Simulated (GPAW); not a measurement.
# The O K excitation threshold of KClO3 (R3m) under uniform strain

For each volume the threshold was computed as E(hole) − E(ground) plus the lowest empty eigenvalue of the hole cell (GPAW, LDA, 10-atom cell, total energies on 3×3×3 k points, the eigenvalue on 3×3×3, hole spin-paired). The values are raw, 9 eV above the value with the free atom's term for the hole's spin taken off; only their change is used. The threshold is the spectrum's zero, where absorption may be weak, not the visible edge.

| volume | ln(V/V₀) | threshold (eV) |
| --- | --- | --- |
| V × 0.91 | -0.09431 | ? |
| V × 0.94 | -0.06188 | 536.773 |
| V × 1 | +0.00000 | 536.184 |
| V × 1.06 | +0.05827 | 535.636 |

**Question.** Fit a straight line in ln(V/V₀), give its slope, and predict the threshold at V × 0.91.

The means of the given rows are x̄ = -0.00120 and Ē = 536.198 eV. Σ(x − x̄)(E − Ē) = -0.06833 and Σ(x − x̄)² = 0.00722, so the slope is -9.46 eV, and the line passes the given rows within 0.002 eV. At x = -0.09431 it gives 536.198 + (-9.46) × (-0.09311) = 537.079 eV. The run gives 537.088 eV, a miss of -0.009 eV over a total move of -1.452 eV. The slope is the clamped-ion volume deformation potential of the lowest empty level of the hole cell on this mesh (the hole may pull it below the band edge) against the O 1s level, with the hole's relaxation included: the threshold falls by 0.095 eV for 1 % of expansion. The charged cell's image error also scales with the cell's size and isn't taken out.

Wall times in the study that this comes from, which may hold more runs than are used here (GPAW, LDA, KClO3, cutoff 500 eV), all on 2 MPI ranks of Arm Neoverse V1, shared host:

| run | atoms | k-mesh | spectrum's k-mesh | empty bands | core hole | runs | wall time |
| --- | --- | --- | --- | --- | --- | --- | --- |
| SCF | 5 | 6×6×6 | – | – | – | 1 | 29 s |
| SCF | 10 | 3×3×3 | – | – | – | 4 | 31 to 43 s each |
| core-level spectrum | 10 | 3×3×3 | 3×3×3 | 109 | FCH | 1 | 2.3 min |
| core-level spectrum | 10 | 3×3×3 | 3×3×3 | 99 | FCH | 1 | 2.2 min |
| core-level spectrum | 10 | 3×3×3 | 3×3×3 | 103 | FCH | 1 | 2.2 min |
| core-level spectrum | 10 | 3×3×3 | 3×3×3 | 115 | FCH | 1 | 2.9 min |

[Hosts, paths, dates, database ids (printed as entryN), source tags and the programs' standing remarks are cut or masked in the printed files.]

[Lists of maxima count a maximum above −3 eV only where it reaches 4 % of the highest in the window and stands out from its surroundings by 2 % of it (1.5 % where it reaches 55 %); shoulders and weaker maxima are passed over, and of the rest the first, up to two pre-edge ones and the few strongest are named.]
